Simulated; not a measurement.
# VSe2 (model structure): convergence and level of theory in optics

How far do the settings move the optical read-outs of VSe2 (model structure)? The structure is a model built here, which may or may not match a known phase.

Main program and level: unnamed code; DFT, PBE, plane-wave PAW, default files, scalar-relativistic, independent-particle optical response without local fields.

### 1. The starting structure

The cell holds 3 atoms: 2 Se and 1 V. Its edges and angles: a = 3.379 Å, b = 3.379 Å, c = 30.067 Å, α = 90.0°, β = 90.0°, γ = 120.0°. All Ta replaced by V in a single layer of TaSe2. Vacuum lies along c. The height across the vacuum is the one that the program set for its solve, not the one typed.

### 2. Relaxation

The structure was built or cut out here, so it is relaxed before any spectrum is computed.

This step: DFT, PBE, plane-wave PAW, default files, scalar-relativistic, relaxation.

input.yaml

```yaml
crystal:
  lattice:
    - [3.37887044, 0.0, 0.0]
    - [-1.68943522, 2.92618763, 0.0]
    - [0.0, 0.0, 19.25501811]
  atoms:
    - { symbol: Se, position: [0.0, 0.0, 0.58136971] }
    - { symbol: Se, position: [0.66666667, 0.33333333, 0.41863029] }
    - { symbol: V, position: [0.33333333, 0.66666667, 0.5], spin: 2.0 }
  periodic: [true, true, false]
magnetization:
  spin_polarized: true
kpoints:
  mp_grid: { grid: [9, 9, 1] }
scf:
  occupations: { method: fermi_dirac, width: 0.05 }
hamiltonian:
  xc: pbe
  pseudopotentials: { kind: paw }
output:
  forces: true
  stress: true
relax:
  f_tol: 0.02
  max_steps: 50
  cell: {}
```

Run with:

```sh
$ dft run input.yaml --threads 4 --pin off --max-ram 8192MiB --backend cpu --events-out ev --progress --plain --runs-dir out
```

Numbers of over 12 decimals in the logs are rounded to 6 here.

The log of the run:

```text
[...]
cell:  # Å, volume = 291.1850 Å³
    - [3.344055, 0.0, 0]
    - [-1.672028, 2.896037, 0]
    - [0, 0, 30.067101]
  atoms:
    - { symbol: Se, position: [0, 1.191020390804201e-19, 0.372623] }
    - { symbol: Se, position: [0.666667, 0.333333, 0.267778] }
    - { symbol: V, position: [0.333333, 0.666667, 0.320201] }
[key lines of the parts left out:]
SCF converged after 8 iterations
Magnetization: 0.6506 μB (22.8253 up, 22.1747 down)
Free energy (F): -13852.670294 eV
Fermi energy:    -4.941671 eV
P = ½ c Tr σ = 0.0074 N/m
```

Run time: 11 s. Hardware: 4 threads of Intel Xeon 6975P-C (Granite Rapids), shared host; peak memory 0.81 GiB; 39 s of CPU time.

With the open boundary the program solves in a cell lengthened to 30.1 Å along the normal; volumes below are of that cell.

Step by step:

| step | energy less that of the first step (eV) | largest force component (eV/Å) | volume (Å³) |
| --- | --- | --- | --- |
| 1 | 0.0000 | 0.0445 | 297.28 |
| 2 | -0.0045 | 0.0343 | 292.94 |
| 3 | -0.0047 | 0.0620 | 291.40 |
| 4 | -0.0051 | 0.0034 | 291.19 |
| 5* | -0.0048 | 0.0032 | 291.19 |

Relaxation steps marked * repeat the geometry before them on a plane-wave basis chosen anew for their cell, so energy and pressure can jump there.

Forces are held to the 12 operations that the run works with; a distortion that breaks them can't arise in this run.

| cell as run | before | after | change |
| --- | --- | --- | --- |
| a (Å) | 3.379 | 3.344 | -1.0 % |
| b (Å) | 3.379 | 3.344 | -1.0 % |

The relaxed structure:

```cif
data_structure
_symmetry_space_group_name_H-M 'P 1'
_symmetry_Int_Tables_number 1
_cell_length_a 3.3441
_cell_length_b 3.3441
_cell_length_c 30.0671
_cell_angle_alpha 90.000
_cell_angle_beta 90.000
_cell_angle_gamma 120.000
_cell_volume 291.19
loop_
_atom_site_label
_atom_site_type_symbol
_atom_site_fract_x
_atom_site_fract_y
_atom_site_fract_z
_atom_site_occupancy
Se1 Se 0.00000 0.00000 0.37262 1
Se2 Se 0.66667 0.33333 0.26778 1
V3 V 0.33333 0.66667 0.32020 1
```

The relaxation ends with a largest force component of 0.0032 eV/Å.

### 3. Spectrum

The spectrum is a sum over vertical transitions between filled and empty bands at the fixed density, so many empty bands are needed.

This step: DFT, PBE, plane-wave PAW, default files, scalar-relativistic, independent-particle optical response without local fields.

input.yaml, the sections that differ from step 2:

```yaml
crystal:
  lattice:
    - [3.3440551784, 0.0, 0.0]
    - [-1.6720275892, 2.8960367362, 0.0]
    - [0.0, 0.0, 18.15]
  atoms:
    - { symbol: Se, position: [0.0, 0.0, 0.5868425713] }
    - { symbol: Se, position: [0.6666666667, 0.3333333333, 0.4131574287] }
    - { symbol: V, position: [0.3333333333, 0.6666666667, 0.5], spin: 2.0 }
kpoints:
  mp_grid: { grid: [12, 12, 1] }
output:
  optics:
    e_range: [0, 12]
    de: 0.05
    sigma: 0.15
    drude_damping: 0.03
    nscf_kmesh: { grid: [21, 21, 1] }
    bands: { spectra_wanted_up_to: 12 }
# magnetization, scf, hamiltonian: as in step 2
# relax: removed
```

The log of the run:

```text
[...]
Crystal: 3 atoms, lattice volume = 175.774 Å³
Basis set: ecut = 420 eV, 3493 PW (Γ)
Bands: 29, of which v1, the nominal top of the filled ones, is band 23 counted from 1 (22 counted from 0)
[...]
k-points: 19 of 144
[...]
SCF 1 converged in 13 iterations: F = -13852.663735 eV  dr2 = 1.24e-12
[...]
SCF converged after 13 iterations
Magnetization: 0.6691 μB (22.8346 up, 22.1654 down)
[...]
Free energy (F): -13852.663735 eV
[...]
Fermi energy:    0.400277 eV
[...]
(head of the table of spectra)
# intraband_term = drude
# n_periodic_directions = 2
# eps1_interband_at_0(xx yy zz xy xz yz) = 19.233447 19.233447 3.956142 0.000000 0.000000 0.000000
# eps1_interband_at_0_completed(xx yy zz) = 19.259231 19.259231 3.981318
# k_sum = mesh_cells
# eps2_relative_error = 0.0030
# drude_weight_relative_error = 0.0035
# eps1_interband_at_0_relative_error = 0.0228
# f_sum_interband_n_eff(xx yy zz) = 18.193053 18.193053 18.828509
# f_sum_interband_n_eff_momentum_only(xx yy zz) = 15.539427 15.539427 16.132006
# fermi_ev = 0.397968
# fermi_mp_grid = 21 21 1
# fermi_mp_shift = 0 0 0
# occupation_method = fermi_dirac
# smearing_width_ev = 5e-2
# drude_damping_ev = 3e-2
# drude_plasma_energy_squared_ev2(xx yy zz xy xz yz) = 4.432958 4.432958 0.000000 0.000000 0.000000 0.000000
# drude_plasma_energy_ev(xx yy zz) = 2.105459 2.105459 0.000000
# f_sum_intraband_n_eff(xx yy zz) = 0.565110 0.565110 0.000000
# f_sum_n_eff(xx yy zz) = 18.758163 18.758163 18.828509 of n_electrons = 45.000000
```

Elapsed: 29 s, on 4 threads; peak memory 2.1 GiB.

Numbers from this step:

| Quantity | Value |
| --- | --- |
| magnetization | 0.6691 μB |
| absolute magnetization | 0.9124 μB |
| site moments | -0.04076, -0.04076, 0.6556 μB |
| strongest absorbance peak | 10.13 eV |
| peak absorbance | 16.46 % |
| bands summed | 57 |
| spectra valid up to | 18.08 eV |
| program's estimate of the k-sum error in Im epsilon | 0.3 % |
| electrons in the f-sum | 18.76 |

The absorbance of the free sheet, E ∥ x or y has structure finer than the step of the table below, so its rows give means over 0.5 eV, whole bins alone (the curve runs from 0.3 to 12 eV). Peaks (eV: height): 1.35: 12.4, 3.60: 15.3, 4.45: 13.8, 10.15: 16.4.

Absorbance of the free sheet, E ∥ x or y against photon energy; means over each step:

| photon energy (eV) | absorbance of the free sheet, E ∥ x or y (%) |
| --- | --- |
| 1.0 | 7.58 |
| 1.5 | 9.53 |
| 2.0 | 5.03 |
| 2.5 | 7.69 |
| 3.0 | 9.46 |
| 3.5 | 14.0 |
| 4.0 | 12.5 |
| 4.5 | 13.1 |
| 5.0 | 10.3 |
| 5.5 | 6.09 |
| 6.0 | 4.95 |
| 6.5 | 4.72 |
| 7.0 | 3.92 |
| 7.5 | 6.28 |
| 8.0 | 9.97 |
| 8.5 | 10.6 |
| 9.0 | 13.2 |
| 9.5 | 14.1 |
| 10.0 | 15.4 |
| 10.5 | 13.6 |
| 11.0 | 9.86 |
| 11.5 | 9.72 |

### 4. Functional r2SCAN

The geometry of step 3 again, with the functional and the cutoff changed.

One rung up from the GGA: a meta-GGA.

This step: DFT, r2SCAN, plane-wave PAW, default files, scalar-relativistic, independent-particle optical response without local fields.

input.yaml: that of step 3 with these lines changed.

```diff
@@ -16,3 +16,3 @@
 hamiltonian:
-  xc: pbe
+  xc: r2scan
   pseudopotentials: { kind: paw }
```

Total energies of two functionals don't compare. The cutoff isn't typed and follows the default for these files.

The log of the run:

```text
[...]
Crystal: 3 atoms, lattice volume = 175.774 Å³
Basis set: ecut = 500 eV, 4387 PW (Γ), exchange–correlation on 100×100×540 points (64 copies of the dense FFT grid, shifted against one another)
Bands: 29, of which v1, the nominal top of the filled ones, is band 23 counted from 1 (22 counted from 0)
[...]
k-points: 19 of 144
[...]
SCF 1 converged in 21 iterations: F = -13875.752451 eV  dr2 = 3.95e-13
[...]
SCF converged after 21 iterations
Magnetization: 1.1001 μB (23.0500 up, 21.9500 down)
[...]
Free energy (F): -13875.752451 eV
[...]
Fermi energy:    0.265577 eV
[...]
(head of the table of spectra)
# intraband_term = drude
# n_periodic_directions = 2
[...]
# eps1_interband_at_0_completed(xx yy zz) = 28.309685 28.309685 3.661478
# k_sum = mesh_cells
# eps2_relative_error = 0.0042
# drude_weight_relative_error = 0.0114
# eps1_interband_at_0_relative_error = 0.0056
# f_sum_interband_n_eff(xx yy zz) = 19.287724 19.287724 19.633514
# f_sum_interband_n_eff_momentum_only(xx yy zz) = 15.063346 15.063346 15.244313
# fermi_ev = 0.263011
# fermi_mp_grid = 21 21 1
# fermi_mp_shift = 0 0 0
# occupation_method = fermi_dirac
# smearing_width_ev = 5e-2
# drude_damping_ev = 3e-2
[...]
# drude_plasma_energy_ev(xx yy zz) = 1.307353 1.307353 0.000000
# f_sum_intraband_n_eff(xx yy zz) = 0.217884 0.217884 0.000000
# f_sum_n_eff(xx yy zz) = 19.505608 19.505608 19.633514 of n_electrons = 45.000000
```

Wall time 63 s (4 threads); peak memory 2.7 GiB.

Numbers from this step:

| Property | Result |
| --- | --- |
| magnetization | 1.100 μB |
| absolute magnetization | 1.805 μB |
| site moments | -0.1245, -0.1245, 1.236 μB |
| strongest absorbance peak | 10.82 eV |
| peak absorbance | 17.29 % |
| bands summed | 56 |
| spectra valid up to | 17.81 eV |
| program's estimate of the k-sum error in Im epsilon | 0.42 % |
| electrons in the f-sum | 19.51 |

The absorbance of the free sheet has structure finer than the step of the table below, so its rows give means over 0.5 eV, whole bins alone (the curve runs from 0.3 to 12 eV). Peaks (eV: height): base run 1.35: 12.4, 3.60: 15.3, 4.45: 13.8, 10.15: 16.4; functional r2SCAN 1.55: 14.8, 4.30: 14.4, 10.80: 17.3.

The runs together. Table of absorbance of the free sheet by photon energy; means over each step:

| photon energy (eV) | base run (%) | functional r2SCAN (%) |
| --- | --- | --- |
| 1.0 | 7.58 | 3.87 |
| 1.5 | 9.53 | 12.4 |
| 2.0 | 5.03 | 8.36 |
| 2.5 | 7.69 | 6.25 |
| 3.0 | 9.46 | 7.18 |
| 3.5 | 14.0 | 10.7 |
| 4.0 | 12.5 | 12.9 |
| 4.5 | 13.1 | 13.6 |
| 5.0 | 10.3 | 11.3 |
| 5.5 | 6.09 | 9.32 |
| 6.0 | 4.95 | 5.62 |
| 6.5 | 4.72 | 4.16 |
| 7.0 | 3.92 | 4.13 |
| 7.5 | 6.28 | 4.42 |
| 8.0 | 9.97 | 4.75 |
| 8.5 | 10.6 | 8.01 |
| 9.0 | 13.2 | 10.8 |
| 9.5 | 14.1 | 12.3 |
| 10.0 | 15.4 | 13.9 |
| 10.5 | 13.6 | 16.1 |
| 11.0 | 9.86 | 16.1 |
| 11.5 | 9.72 | 12.1 |

The strongest peak goes from 10.1 to 10.8 eV, at 2.2 times the base run's time.

### 5. Uniaxial strain, x -4.0 %

How does the response follow a deformation of the cell?

This step: DFT, PBE, plane-wave PAW, default files, scalar-relativistic, independent-particle optical response without local fields.

input.yaml: that of step 4 with these lines changed.

```diff
@@ -2,4 +2,4 @@
   lattice:
-    - [3.3440551784, 0.0, 0.0]
-    - [-1.6720275892, 2.8960367362, 0.0]
+    - [3.2102929713, 0.0, 0.0]
+    - [-1.6051464856, 2.8960367362, 0.0]
     - [0.0, 0.0, 18.15]
@@ -16,3 +16,3 @@
 hamiltonian:
-  xc: r2scan
+  xc: pbe
   pseudopotentials: { kind: paw }
@@ -24,3 +24,3 @@
     drude_damping: 0.03
-    nscf_kmesh: { grid: [21, 21, 1] }
+    nscf_kmesh: { grid: [22, 22, 1] }
     bands: { spectra_wanted_up_to: 12 }
```

The log of the run:

```text
[...]
Crystal: 3 atoms, lattice volume = 168.743 Å³
Basis set: ecut = 420 eV, 3353 PW (Γ)
Bands: 29, of which v1, the nominal top of the filled ones, is band 23 counted from 1 (22 counted from 0)
[...]
k-points: 43 of 144
[...]
SCF 1 converged in 13 iterations: F = -13852.617241 eV  dr2 = 5.00e-12
[...]
SCF converged after 13 iterations
Magnetization: 0.4536 μB (22.7268 up, 22.2732 down)
[...]
Free energy (F): -13852.617241 eV
[...]
Fermi energy:    0.663258 eV
[...]
(head of the table of spectra)
# intraband_term = drude
# n_periodic_directions = 2
[...]
# eps1_interband_at_0_completed(xx yy zz) = 20.010395 19.537512 4.013829
# k_sum = mesh_cells
# eps2_relative_error = 0.0005
# drude_weight_relative_error = 0.0019
# eps1_interband_at_0_relative_error = 0.0037
# f_sum_interband_n_eff(xx yy zz) = 18.167604 18.188931 18.864306
# f_sum_interband_n_eff_momentum_only(xx yy zz) = 15.457295 15.502730 16.131069
# fermi_ev = 0.660320
# fermi_mp_grid = 22 22 1
# fermi_mp_shift = 0 0 0
# occupation_method = fermi_dirac
# smearing_width_ev = 5e-2
# drude_damping_ev = 3e-2
[...]
# drude_plasma_energy_ev(xx yy zz) = 2.315108 2.213293 0.000000
# f_sum_intraband_n_eff(xx yy zz) = 0.655924 0.599499 0.000000
# f_sum_n_eff(xx yy zz) = 18.823527 18.788430 18.864306 of n_electrons = 45.000000
```

Run time: 68 s. Hardware: 4 threads; peak memory 4.7 GiB; 4.4 min of CPU time.

Read-outs, printed or worked out from the files:

```
magnetization                                       : 0.4536 μB
absolute magnetization                              : 0.6035 μB
site moments                                        : -0.02407, -0.02407, 0.4308 μB
strongest absorbance peak                           : 10.28 eV
peak absorbance                                     : 16.40 %
spectra valid up to                                 : 17.94 eV
program's estimate of the k-sum error in Im epsilon : 0.05 %
electrons in the f-sum                              : 18.82
```

The atoms keep their fractional positions in the strained cell; they aren't relaxed.

The strongest peak goes from 10.1 to 10.3 eV, at 2.4 times the base run's time.

### 6. One more variant

In this try the input is made faulty on purpose, to show what that does.

input.yaml: that of step 5 with these lines changed.

```diff
@@ -2,4 +2,4 @@
   lattice:
-    - [3.2102929713, 0.0, 0.0]
-    - [-1.6051464856, 2.8960367362, 0.0]
+    - [3.3440551784, 0.0, 0.0]
+    - [-1.6720275892, 2.8960367362, 0.0]
     - [0.0, 0.0, 18.15]
@@ -15,2 +15,3 @@
   occupations: { method: fermi_dirac, width: 0.05 }
+  max_iter: 50
 hamiltonian:
@@ -24,3 +25,5 @@
     drude_damping: 0.03
-    nscf_kmesh: { grid: [22, 22, 1] }
+    nscf_kmesh: { grid: [21, 21, 1] }
     bands: { spectra_wanted_up_to: 12 }
+basis:
+  ecutwfc: "80 eV"
```

The log of the run:

```text
Warning: basis.ecutwfc = 80 eV is below the records' recommended 420 eV, and the density's cutoff is lower with it unless basis.ecutrho_ratio is high enough to keep the records' density cutoff: compare with a run at a higher cutoff
Warning: basis.ecutrho_ratio 4 (ecutrho = 320 eV, dense FFT grid 10×10×54): the grid does not resolve the core-correction charge of Se (measure 0.91 e/Å^2.5), V (0.81); warned from 0.08. The energy and each atom's force then go with where the atoms sit on the grid: [figures from the program's tests cut] If this deck is also warned that a cutoff or its ratio is below what is recommended, mend that before anything belo [...]
[...]
Crystal: 3 atoms, lattice volume = 175.774 Å³
Basis set: ecut = 80 eV, 309 PW (Γ)
Bands: 29, of which v1, the nominal top of the filled ones, is band 23 counted from 1 (22 counted from 0)
Symmetry: 12 space group operations
[...]
k-points: 19 of 144
[...]
Starting moments: Σ|m| = 2 μB on 1 of 3 sites
[...]
SCF iter   1: F=—  HF=-13353.357804 eV  |F-HF|=—  |Δ(HF+E_count)|=         —  Δρ=2.75e-1 (↑2.75e-1 ↓2.29e-1)  dr2=2.82e2  dr2_m=2.60e0  M=0.207 μB ∫|m|=0.290 μB  β_m=0.30  ethr=3.10e-3  ⟨swp⟩=7.7  Hψ=5511  notcnv=0
[...]
SCF iter  16: F=-13037.329963 eV  HF=-13037.329963 eV  |F-HF|=1.64e-11  |Δ(HF+E_count)|=  5.46e-12  Δρ=1.76e-9 (↑1.76e-9 ↓1.43e-9)  dr2=9.75e-15  dr2_m=1.93e-15  M=0.000 μB ∫|m|=0.000 μB  ethr=1.00e-12  ⟨swp⟩=17.7  Hψ=6939  notcnv=0
SCF 1 converged in 16 iterations: F = -13037.329963 eV  dr2 = 9.75e-15
[...]
SCF iter   1: F=—  HF=-13037.329963 eV  |F-HF|=—  |Δ(HF+E_count)|=         —  Δρ=1.80e-9 (↑1.80e-9 ↓1.64e-9)  dr2=1.41e-14  dr2_m=1.52e-15  M=0.000 μB ∫|m|=0.000 μB  ethr=2.41e-11  ⟨swp⟩=1.1  Hψ=15720  notcnv=0
eigensolver tolerance schedule: the retry pair's looser diagonalisation over-reported the residual by 446972.57 of it (diagonalisation noise at an unbounded share of the residual, at the tolerance the schedule requests for it); recorded, not acted on — ethr = c·dr2/N_el stays at c = 1.0e-1
[...]
SCF iter   2: F=—  HF=-13037.329888 eV  |F-HF|=—  |Δ(HF+E_count)|=   7.54e-5  Δρ=5.88e-5 (↑5.37e-5 ↓5.88e-5)  dr2=1.15e-6  dr2_m=5.00e-6  M=0.093 μB ∫|m|=0.095 μB  ethr=2.22e-6  ⟨swp⟩=1.0  Hψ=5052  notcnv=0
[...]
SCF iter   5: F=-13037.329963 eV  HF=-13037.329963 eV  |F-HF|=3.95e-10  |Δ(HF+E_count)|=   6.25e-7  Δρ=1.84e-7 (↑1.84e-7 ↓1.79e-7)  dr2=5.03e-10  dr2_m=2.28e-11  M=0.000 μB ∫|m|=0.000 μB  ethr=3.70e-11  ⟨swp⟩=1.4  Hψ=3135  notcnv=0
an SCF along what the orbitals of the run's state read of its open shells (or to have them read: on a GPU, or by another smearing), with the run's symmetry operations kept, reached no lower state that the run goes on to. This is no proof of a minimum
WARN: the starting moments were not kept: the SCF closed with an absolute magnetisation of 9.0e-7 μB, where they sum to 2 μB in size (1 site). That is at most 0.1 of that sum. Measured as dr2_m measures the in/out step, that magnetisation stands 9.9e-14 eV from none, at or under the dr2_threshold of 1.0e-11 eV: it is no larger than a step whose dr2_m would equal this threshold. The system may hold no moment; this SCF [...]
NSCF: frozen V_eff on 48 k-points
WARN: output.optics: on 26 of the rows wanted, those up to 12.000 eV, the energy-loss function is not bounded in the bands left out, and is left empty along some axis. In full: what the bands over the 42 summed would add to eps1, eps2 and the energy-loss function is held between a lower and an upper bound (5 Lanczos steps). eps1, eps2 and their loss function (loss_summed_bands) are given on every row as the summed ba [...]
SCF converged after 16 iterations
Magnetization: 0.0000 μB (22.5000 up, 22.5000 down)
Absolute magnetization: 0.0000 μB (∫|ρ↑−ρ↓|, with the PAW one-centre terms)
[...]
Per-site moments (μB) at R_I (Å): [(6.27301747996226e-8, 1.028106), (6.273017516001148e-8, 1.028106), (3.7082528495490295e-7, 1.028106)]
Free energy (F): -13037.329963 eV
[...]
Internal energy: -13037.307740 eV  (E = F + TS)
E sigma→0 (E₀):  -13037.318852 eV
Entropy (-TS):   -0.022223 eV (-7.408 meV/atom)
Fermi energy:    -11.654934 eV
[...]
--- Band table (eV; the first three rows and the last of 38) ---
  k-point 0 ↑: bands = [... 19 lower, -13.5442, -12.8719, -12.8719, -12.3839, -12.3839, -11.3938, -8.0281, -7.6731, ... 2 higher]
  k-point 1 ↑: bands = [... 19 lower, -13.4382, -13.1084, -12.7203, -12.1448, -12.0708, -10.9211, -7.9506, -7.6306, ... 2 higher]
  k-point 2 ↑: bands = [... 19 lower, -13.4810, -13.4224, -12.7059, -11.6393, -10.6992, -9.6329, -8.4916, -7.5486, ... 2 higher]
  k-point 18 ↓: bands = [... 19 lower, -14.2102, -14.2102, -14.1561, -9.3380, -8.2940, -8.2940, -6.9838, -6.9838, ... 2 higher]
```

Wall time 12 s (4 threads); peak memory 1.2 GiB.

Reading the cycles: dr2 is the Hartree energy of the density residual (eV), the measure of convergence; HF is the Harris–Foulkes estimate of the energy, which meets the free energy F at convergence.

The run finished. A setting was moved off its sound value on purpose, so it serves as a test and not as the result.

The fault put into the input: a cutoff far too low (basis.ecutwfc = "80 eV").

The cure is to go back to the base run's input.

The strongest peak, at 10.1 eV before, now lies at 5.15 eV, in 42 % of the base run's time.

(Continued in part 2 of 2.)

[Logs are printed without paths, hosts, clocks, repeated set-up lines and the standing remarks that a program may print on its own settings, such as how far it seeks lower states.]

[Hosts, paths, dates, database ids (printed as entryN), source tags and the programs' standing remarks are cut or masked in the printed files.]
